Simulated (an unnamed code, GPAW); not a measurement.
# Accuracy in the optics of NiSO (model structure), part 2 of 2

How far do the settings move the optical read-outs of NiSO (model structure)? The cell was made here by substitution or stacking, whether or not such a phase is known. The cell is first relaxed with the unnamed code.

GPAW 26.7.0; DFT, PBE, plane-wave PAW (GPAW data sets), scalar-relativistic, RPA, optical limit.

So far. Step 6 (Broadening, 0.5 eV): The static polarisability goes from 8.69 to 7.88 Å and the strongest peak goes from 2.56 to 2.76 eV.

## (8) Local-field cutoff, 15 eV (continued)

The Im polarisability per area has structure finer than the step of the table below, so its rows give means over 1 eV, whole bins alone (the curve runs from 0 to 20.6 eV). Peaks (eV: height): base run 1.2: 0.152, 8.2: 0.198, 15.1: 0.179; local-field cutoff, 15 eV 1.2: 0.208, 8.1: 0.191, 15.1: 0.165.

The runs together. Im polarisability per area against photon energy; means over each step:

```
photon energy (eV)  base run (Å)  local-field cutoff, 15 eV (Å)
                 1        0.0710                         0.0954
                 2        0.0661                         0.0713
                 3        0.0314                         0.0407
                 4        0.0252                         0.0338
                 5        0.0327                         0.0436
                 6        0.0246                         0.0343
                 7        0.0537                         0.0845
                 8         0.143                          0.140
                 9         0.174                          0.152
                10        0.0955                         0.0815
                11        0.0921                         0.0831
                12         0.149                          0.134
                13         0.133                          0.120
                14         0.154                          0.135
                15         0.167                          0.151
                16         0.149                          0.136
                17         0.154                          0.145
                18         0.182                          0.196
                19         0.240                          0.266
                20         0.317                          0.337
```

## (9) Scissors of 0.5 eV

A scissors shift moves all empty bands up rigidly, as a cheap stand-in for the quasiparticle correction.

The input, df.py:

```python
from gpaw.response.df import DielectricFunction

df = DielectricFunction('full.gpw', frequencies={'type': 'nonlinear', 'domega0': 0.03, 'omega2': 8},
                        ecut=50,
                        eta=0.1,
                        nbands=44,
                        truncation='2D',
                        eshift=0.5,
                        txt='df.txt')
for direction in ['x']:
    df.get_polarizability(xc='RPA', direction=direction, filename=f'df_{direction}.csv')
```

Command:

```sh
$ OMP_NUM_THREADS=1 python df.py
```

Numbers from this step:

| Property | Result |
| --- | --- |
| static polarisability along x | 6.785 Å |
| strongest absorbance peak | 3.055 eV |
| peak absorbance | 11.63 % |

The absorbance of the free sheet has structure finer than the step of the table below, so its rows give means over 0.5 eV, whole bins alone (the curve runs from 0 to 20.6 eV). Peaks (eV: height): base run 1.14: 7.99, 2.55: 9.87, 4.56: 5.65, 5.08: 6.57, 9.82: 7.73, 11.87: 7.40; scissors of 0.5 eV 1.66: 11.1, 3.06: 11.6, 5.03: 6.29, 5.56: 7.12, 10.31: 8.08, 12.34: 7.75.

The runs together. Absorbance of the free sheet against photon energy; means over each step:

```
photon energy (eV)  base run (%)  scissors of 0.5 eV (%)
               0.5         0.270                  0.0647
               1.0          5.13                   0.552
               1.5          7.04                    7.39
               2.0          7.82                    9.24
               2.5          9.13                    9.65
               3.0          8.48                    10.8
               3.5          7.38                    9.82
               4.0          6.18                    8.41
               4.5          4.69                    6.95
               5.0          5.11                    5.21
               5.5          5.22                    5.63
               6.0          4.37                    5.71
               6.5          2.64                    4.74
               7.0          2.03                    2.85
               7.5          2.99                    2.18
               8.0          3.45                    3.20
               8.5          3.84                    3.67
               9.0          6.08                    4.07
               9.5          6.77                    6.41
              10.0          6.80                    7.11
              10.5          5.96                    7.12
              11.0          6.10                    6.24
              11.5          6.73                    6.37
              12.0          7.18                    7.01
              12.5          6.33                    7.47
              13.0          6.02                    6.57
              13.5          6.24                    6.25
              14.0          6.64                    6.47
              14.5          6.14                    6.87
              15.0          5.81                    6.35
              15.5          5.50                    6.01
              16.0          5.15                    5.68
              16.5          4.79                    5.32
              17.0          5.12                    4.95
              17.5          5.14                    5.27
              18.0          4.55                    5.31
              18.5          4.08                    4.69
              19.0          3.93                    4.20
              19.5          4.05                    4.04
              20.0          4.42                    4.17
```

The static polarisability goes from 8.69 to 6.79 Å and the strongest peak goes from 2.56 to 3.05 eV.

## (10) The ladder

Missteps, static runs and runs along another axis are left out of this table.

The runs compared:

```
no.                       run  static polarisability along x (Å)  strongest absorbance peak (eV)
  1  dielectric function, RPA                              8.694                           2.563
  2        broadening, 0.5 eV                              7.884                           2.755
  3               fewer bands                              8.594                           2.565
  4        scissors of 0.5 eV                              6.785                           3.055
```

## (11) Summary of results

| Quantity | Value |
| --- | --- |
| static polarisability along x | 8.69 Å |
| strongest absorbance peak | 2.56 eV |
| peak absorbance | 9.88 % |

What this shows: The static polarisability moves most in “scissors of 0.5 eV” (-22 %), “broadening, 0.5 eV” (-9 %) and “fewer bands” (-1 %). In the base run the highest peak of the absorbance is 9.9 % of normally incident light, at 2.56 eV (E ∥ x, up to 21 eV). Across the runs of step 10 the static polarisability along x runs from 6.79 Å (scissors of 0.5 eV) to 8.69 Å (dielectric function, RPA). Excitons and phonon-assisted transitions are missing; PBE gaps are as a rule too small, which pulls the onset down and the polarisability up. The magnetic state comes from one start and need not be the lowest. The sum runs over mesh points, so small or evenly spaced maxima can still be ripples of the mesh. The curves end at 21 eV, about where the summed bands run out. GPAW gives the polarisability directly, with the Coulomb interaction cut off across the sheet. In this version of GPAW the matrix elements of the optical limit are incomplete, which can lower ε − 1 by up to a tenth where first-row anions or d states rule, and shift it by more in d metals.

[Machine, clock and banner lines and Python warnings are left out of the logs.]

[Logs are printed without paths, hosts, clocks, repeated set-up lines and the standing remarks that a program may print on its own settings, such as how far it seeks lower states.]

[Hosts, paths, dates, database ids (printed as entryN), source tags and the programs' standing remarks are cut or masked in the printed files.]
